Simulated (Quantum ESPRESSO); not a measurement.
# Bands by layer and vacuum level of monolayer T-CdI2, part 5 of 5

Aim: the bands that angle-resolved photoemission would see on monolayer T-CdI2, and the vacuum level. Spin–orbit coupling is left out of the bands unless a step names it.

Quantum ESPRESSO 7.5; DFT, PBEsol, plane waves, ultrasoft GBRV pseudopotentials, scalar-relativistic.

So far. Step 2 (The crystal that the slab is cut from): At this level the gap is 2.31 eV on the k-mesh of the self-consistent run, which can miss the band edges.

## 7. Other settings: self-consistent run

The geometry of step 4 again, with the cutoff, the density grid and the mixing changed.

This step: DFT, PBEsol, plane waves, ultrasoft GBRV pseudopotentials, scalar-relativistic; changed: ecutwfc = 24, mixing_beta = 0.1, mixing_mode = "local-TF" (Quantum ESPRESSO 7.5).

Other settings are tried.

Input file scf.in:

```
&control
  calculation = 'scf'
  prefix = 'pes'
  outdir = './tmp'
  pseudo_dir = './pp'
  tprnfor = .true.
/
&system
  ibrav = 0
  nat = 3
  ntyp = 2
  ecutwfc = 24.0
  ecutrho = 120.0
  occupations = 'smearing'
  nbnd = 21
  smearing = 'fd'
  degauss = 0.00147
/
&electrons
  conv_thr = 1.8e-08
  mixing_beta = 0.1
  electron_maxstep = 120
  mixing_mode = 'local-TF'
  mixing_ndim = 8
/
ATOMIC_SPECIES
I 126.9045 i_pbesol_v1.uspp.F.UPF
Cd 112.4140 cd_pbesol_v1.uspp.F.UPF
CELL_PARAMETERS angstrom
 4.244000150 0.000000000 0.000000000
 -2.122000080 3.675410230 0.000000000
 0.000000000 0.000000000 18.418527770
ATOMIC_POSITIONS crystal
I 0.333333330 0.666666670 0.591561480
Cd 0.000000000 0.000000000 0.500000000
I 0.666666670 0.333333330 0.408438520
K_POINTS automatic
6 6 1 0 0 0
```

Command:

```
$ OMP_NUM_THREADS=1 mpirun -n 4 pw.x -nk 4 -in scf.in > scf.out
```

Output:

```text
[banner, memory and clock lines left out]
Program PWSCF v.7.5 starts

          URL

     Message from routine setup:
     using ibrav=0 with symmetry is DISCOURAGED, use correct ibrav instead

     G-vector sticks info

     bravais-lattice index     =            0
     lattice parameter (alat)  =       8.0200  a.u.
     unit-cell volume          =    1938.7987 (a.u.)^3
     number of atoms/cell      =            3
     number of atomic types    =            2
     number of electrons       =        26.00
     number of Kohn-Sham states=           21
     kinetic-energy cutoff     =      24.0000  Ry
     charge density cutoff     =     120.0000  Ry
     scf convergence threshold =      1.8E-08
     mixing beta               =       0.1000
     number of iterations used =            8  local-TF  mixing
     Exchange-correlation= SLA  PW   PSX  PSC
                           (   1   4  10   8   0   0   0)

     celldm(1)=   8.019998  celldm(2)=   0.000000  celldm(3)=   0.000000
     celldm(4)=   0.000000  celldm(5)=   0.000000  celldm(6)=   0.000000

     crystal axes: (cart. coord. in units of alat)
               a(1) = (   1.000000   0.000000   0.000000 )
               a(2) = (  -0.500000   0.866025   0.000000 )
               a(3) = (   0.000000   0.000000   4.339898 )

     reciprocal axes: (cart. coord. in units 2 pi/alat)
               b(1) = (  1.000000  0.577351 -0.000000 )
               b(2) = (  0.000000  1.154701  0.000000 )
               b(3) = (  0.000000 -0.000000  0.230420 )

     PseudoPot. # 1 for I  read from file:
     ./pp/i_pbesol_v1.uspp.F.UPF
     Pseudo is Ultrasoft + core correction, Zval =  7.0
     Generated by new atomic code, or converted to UPF format
     Using radial grid of  893 points,  6 beta functions with:
                l(1) =   0
                l(2) =   0
                l(3) =   1
                l(4) =   1
                l(5) =   2
                l(6) =   2
     Q(r) pseudized with  8 coefficients,  rinner =    1.500   1.500   1.500
                                                       1.500   1.500

     PseudoPot. # 2 for Cd read from file:
     ./pp/cd_pbesol_v1.uspp.F.UPF
     Pseudo is Ultrasoft + core correction, Zval = 12.0
     Generated by new atomic code, or converted to UPF format
     Using radial grid of  889 points,  6 beta functions with:
                l(1) =   0
                l(2) =   0
                l(3) =   1
                l(4) =   1
                l(5) =   2
                l(6) =   2
     Q(r) pseudized with  6 coefficients,  rinner =    1.000   1.000   1.000
                                                       1.000   1.000

     atomic species   valence    mass     pseudopotential
     I                 7.00   126.90450     I ( 1.00)
     Cd               12.00   112.41400     Cd( 1.00)

     12 Sym. Ops., with inversion, found

   Cartesian axes

     site n.     atom                  positions (alat units)
         1        I      tau(   1) = (  -0.0000000   0.5773500   2.5673165  )
         2        Cd     tau(   2) = (   0.0000000   0.0000000   2.1699490  )
         3        I      tau(   3) = (   0.5000000   0.2886750   1.7725815  )

     number of k points=     7  Fermi-Dirac smearing, width (Ry)=  0.0015
                       cart. coord. in units 2pi/alat
        k(    1) = (   0.0000000   0.0000000   0.0000000), wk =   0.0555556
        k(    2) = (   0.0000000   0.1924502   0.0000000), wk =   0.3333333
        k(    3) = (   0.0000000   0.3849004   0.0000000), wk =   0.3333333
        k(    4) = (   0.0000000  -0.5773505   0.0000000), wk =   0.1666667
        k(    5) = (   0.1666667   0.2886753   0.0000000), wk =   0.3333333
        k(    6) = (   0.1666667   0.4811254   0.0000000), wk =   0.6666667
        k(    7) = (   0.3333333   0.5773505   0.0000000), wk =   0.1111111

     Dense  grid:    42853 G-vectors     FFT dimensions: (  27,  27, 125)

     Smooth grid:    30853 G-vectors     FFT dimensions: (  25,  25, 120)

     Check: negative core charge=   -0.000001

     Initial potential from superposition of free atoms

     starting charge      25.4998, renormalised to      26.0000

     negative rho (up, down):  2.586E-02 0.000E+00
     Starting wfcs are   17 randomized atomic wfcs +    4 random wfcs

     per-process dynamical memory:    60.5 Mb

     Self-consistent Calculation

     iteration #  1     ecut=    24.00 Ry     beta= 0.10
     Davidson diagonalization with overlap
     ethr =  1.00E-02,  avg # of iterations =  8.7

     Threshold (ethr) on eigenvalues was too large:
     Diagonalizing with lowered threshold

     Davidson diagonalization with overlap
     ethr =  1.04E-04,  avg # of iterations =  5.3

     negative rho (up, down):  2.551E-02 0.000E+00

     total energy              =    -244.85249984 Ry
     estimated scf accuracy    <       0.02931863 Ry

     iteration #  2     ecut=    24.00 Ry     beta= 0.10
     Davidson diagonalization with overlap
     ethr =  1.13E-04,  avg # of iterations =  1.0

     negative rho (up, down):  2.339E-02 0.000E+00

     total energy              =    -244.84128559 Ry
     estimated scf accuracy    <       0.02548461 Ry

     iteration #  3     ecut=    24.00 Ry     beta= 0.10
     Davidson diagonalization with overlap
     ethr =  9.80E-05,  avg # of iterations =  2.0

     negative rho (up, down):  2.326E-02 0.000E+00

     total energy              =    -244.84571811 Ry
     estimated scf accuracy    <       0.00099771 Ry

     iteration #  4     ecut=    24.00 Ry     beta= 0.10
     Davidson diagonalization with overlap
     ethr =  3.84E-06,  avg # of iterations =  7.0

     negative rho (up, down):  2.362E-02 0.000E+00

     total energy              =    -244.84554917 Ry
     estimated scf accuracy    <       0.00085200 Ry

     iteration #  5     ecut=    24.00 Ry     beta= 0.10
     Davidson diagonalization with overlap
     ethr =  3.28E-06,  avg # of iterations =  2.0

     negative rho (up, down):  2.339E-02 0.000E+00

     total energy              =    -244.84559584 Ry
     estimated scf accuracy    <       0.00064747 Ry

     iteration #  6     ecut=    24.00 Ry     beta= 0.10
     Davidson diagonalization with overlap
     ethr =  2.49E-06,  avg # of iterations =  1.3

     negative rho (up, down):  2.334E-02 0.000E+00

     total energy              =    -244.84562573 Ry
     estimated scf accuracy    <       0.00016516 Ry

     iteration #  7     ecut=    24.00 Ry     beta= 0.10
     Davidson diagonalization with overlap
     ethr =  6.35E-07,  avg # of iterations =  3.4

     negative rho (up, down):  2.324E-02 0.000E+00

     total energy              =    -244.84561950 Ry
     estimated scf accuracy    <       0.00009114 Ry

     iteration #  8     ecut=    24.00 Ry     beta= 0.10
     Davidson diagonalization with overlap
     ethr =  3.51E-07,  avg # of iterations =  2.3

     negative rho (up, down):  2.361E-02 0.000E+00

     total energy              =    -244.84563385 Ry
     estimated scf accuracy    <       0.00004523 Ry

     iteration #  9     ecut=    24.00 Ry     beta= 0.10
     Davidson diagonalization with overlap
     ethr =  1.74E-07,  avg # of iterations =  2.6

     negative rho (up, down):  2.481E-02 0.000E+00

     total energy              =    -244.84562505 Ry
     estimated scf accuracy    <       0.00003003 Ry

     iteration # 10     ecut=    24.00 Ry     beta= 0.10
     Davidson diagonalization with overlap
     ethr =  1.15E-07,  avg # of iterations =  3.4

     negative rho (up, down):  2.474E-02 0.000E+00

     total energy              =    -244.84563458 Ry
     estimated scf accuracy    <       0.00000408 Ry

     iteration # 11     ecut=    24.00 Ry     beta= 0.10
     Davidson diagonalization with overlap
     ethr =  1.57E-08,  avg # of iterations =  2.3

     negative rho (up, down):  2.495E-02 0.000E+00

     total energy              =    -244.84564153 Ry
     estimated scf accuracy    <       0.00000226 Ry

     iteration # 12     ecut=    24.00 Ry     beta= 0.10
     Davidson diagonalization with overlap
     ethr =  8.69E-09,  avg # of iterations =  2.0

     negative rho (up, down):  2.500E-02 0.000E+00

     total energy              =    -244.84564480 Ry
     estimated scf accuracy    <       0.00000058 Ry

     iteration # 13     ecut=    24.00 Ry     beta= 0.10
     Davidson diagonalization with overlap
     ethr =  2.25E-09,  avg # of iterations =  1.9

     negative rho (up, down):  2.502E-02 0.000E+00

     total energy              =    -244.84564608 Ry
     estimated scf accuracy    <       0.00000053 Ry

     iteration # 14     ecut=    24.00 Ry     beta= 0.10
     Davidson diagonalization with overlap
     ethr =  2.04E-09,  avg # of iterations =  2.0

     negative rho (up, down):  2.484E-02 0.000E+00

     End of self-consistent calculation

          k = 0.0000 0.0000 0.0000 (  3871 PWs)   bands (ev):

   -14.5654 -14.0121 -10.0055 -10.0055  -9.8744  -9.7920  -9.7920  -5.8470
    -3.3441  -2.8448  -2.8448  -2.5248  -2.5248   0.3712   1.8579   2.8778
     3.2043   3.6885   3.6885   4.0904   5.1957

          k = 0.0000 0.1925 0.0000 (  3841 PWs)   bands (ev):

   -14.4354 -13.9813  -9.9833  -9.9442  -9.8454  -9.7983  -9.7846  -5.8506
    -3.8307  -3.2570  -3.1961  -3.1917  -2.5324   0.8850   2.5046   3.0831
     3.3860   3.5644   4.1142   4.6047   5.0418

          k = 0.0000 0.3849 0.0000 (  3847 PWs)   bands (ev):

   -14.1431 -13.9246  -9.9653  -9.8820  -9.7929  -9.7546  -9.7245  -6.1278
    -5.0091  -4.0022  -3.7185  -3.0063  -2.6456   0.3742   2.6220   3.6373
     4.0235   4.4599   4.4800   4.7201   5.1520

          k = 0.0000-0.5774 0.0000 (  3856 PWs)   bands (ev):

   -13.9572 -13.9185  -9.9645  -9.8941  -9.7802  -9.7286  -9.6165  -6.4299
    -5.4903  -4.0550  -3.9424  -2.9494  -2.7093  -0.0397   2.5257   3.7672
     3.8110   4.4494   5.4822   5.4976   5.8105

          k = 0.1667 0.2887 0.0000 (  3858 PWs)   bands (ev):

   -14.2227 -13.9368  -9.9588  -9.8681  -9.8165  -9.7774  -9.7661  -5.9838
    -4.5043  -4.2716  -3.4202  -3.0901  -2.8562   0.8995   3.2498   3.2583
     3.8570   3.9793   4.5521   4.7993   5.0069

          k = 0.1667 0.4811 0.0000 (  3847 PWs)   bands (ev):

   -13.9779 -13.9009  -9.9231  -9.8610  -9.7808  -9.7466  -9.6767  -6.3061
    -5.2145  -4.4547  -4.0456  -3.1629  -2.8701   0.5127   3.2750   3.7308
     4.2907   4.4094   4.9342   5.5453   5.8109

          k = 0.3333 0.5774 0.0000 (  3870 PWs)   bands (ev):

   -13.8910 -13.8910  -9.8356  -9.8356  -9.7634  -9.7481  -9.7481  -6.3189
    -4.9231  -4.9231  -4.5965  -3.0912  -3.0912   0.6736   3.6665   3.6666
     5.1433   5.3104   5.6773   5.8120   5.8120

     the Fermi energy is    -1.7796 ev

!    total energy              =    -244.84565660 Ry
     estimated scf accuracy    <          8.2E-09 Ry
     smearing contrib. (-TS)   =       0.00000000 Ry
     internal energy E=F+TS    =    -244.84565660 Ry

     The total energy is F=E-TS. E is the sum of the following terms:
     one-electron contribution =    -523.85401973 Ry
     hartree contribution      =     272.29277513 Ry
     xc contribution           =    -134.81051782 Ry
     ewald contribution        =     141.52610582 Ry

     convergence has been achieved in  14 iterations

     negative rho (up, down):  2.484E-02 0.000E+00

     Forces acting on atoms (cartesian axes, Ry/au):

     atom    1 type  1   force =     0.00000000    0.00000000    0.00216827
     atom    2 type  2   force =     0.00000000    0.00000000    0.00000000
     atom    3 type  1   force =     0.00000000   -0.00000000   -0.00216827

     Total force =     0.003066     Total SCF correction =     0.000110

     XML data file, charge density, pseudopotentials, collected wavefunctions

                                        0.00s GPU  (     126 calls)
```

Elapsed: 29 s, on 4 MPI ranks of Intel Xeon at 2.50GHz (Skylake/Cascade Lake), shared host.

Residual by cycle:

cycle, log10 residual and a bar from the least value:
```
        1       -0.4 ##############################
        2       -0.5 ##############################
        3       -1.9 #######################
        5       -2.1 ######################
        6       -2.6 ####################
        7       -2.9 ###################
        8       -3.2 #################
        9       -3.4 ################
       10       -4.3 ############
       12       -5.1 ########
       13       -5.1 ########
       14       -7.0
```

The run finished with changed settings (ecutwfc = 24, mixing_beta = 0.1 and mixing_mode = "local-TF"); it serves as a test.

## 8. Other settings: planar potential

pp.x writes the bare plus Hartree potential and average.x takes its planar mean, whose flat part in the vacuum is the vacuum level.

Input file pp.in:

```
&inputpp
  prefix = 'pes'
  outdir = './tmp'
  filplot = 'v.dat'
  plot_num = 11
/
```

Input file average.in:

```
1
v.dat
1.0
400
3
3.779
```

Command:

```
$ OMP_NUM_THREADS=1 pp.x -in pp.in > pp.out
$ OMP_NUM_THREADS=1 average.x < average.in > average.out
```

Output:

```text
[banner, memory and clock lines left out]
Program POST-PROC v.7.5 starts

          URL

     ./tmp/pes.save/

     IMPORTANT: XC functional enforced from input :
     Exchange-correlation= PBESOL
                           (   1   4  10   8   0   0   0)
     Any further DFT definition will be discarded
     Please, verify this is what you really want

     G-vector sticks info

     Check: negative core charge=   -0.000001

     negative rho (up, down):  2.484E-02 0.000E+00

     Calling punch_plot, plot_num =  11
     Writing data to file  v.dat
     Message from routine chdens:
     namelist plot not found or invalid, exiting
```

Wall time 3.6 s (1 MPI rank).

The run finished with changed settings (ecutwfc = 24, mixing_beta = 0.1 and mixing_mode = "local-TF"); it serves as a test.

## 9. What came out

| Quantity | Value |
| --- | --- |
| ionisation potential | 6.34 eV |
| electron affinity (Kohn–Sham) | 3.86 eV |

The valence top of monolayer T-CdI2 lies 6.34 eV below the vacuum and the lowest empty level 3.86 eV. The gap on the path is indirect, from a point between Γ and M to M. The scalar-relativistic gap is 0.18 eV wider than in the crystal as given, the usual direction, since the bands that disperse along the stacking narrow in few sheets; relaxation of the sheet may add to it. Spin–orbit coupling is left out, which matters for the heavy atoms here. The affinity uses the Kohn–Sham gap, which is too small, so the true affinity is lower and the true ionisation potential usually higher.

[Logs are printed without paths, hosts, clocks, repeated set-up lines and the standing remarks that a program may print on its own settings, such as how far it seeks lower states.]

[Hosts, paths, dates, database ids (printed as entryN), source tags and the programs' standing remarks are cut or masked in the printed files.]

[Maps of the electrostatic potential energy from the unnamed code leave out the sawtooth potential of an applied field or a dipole correction, so their vacuum need not be flat; work functions include it.]
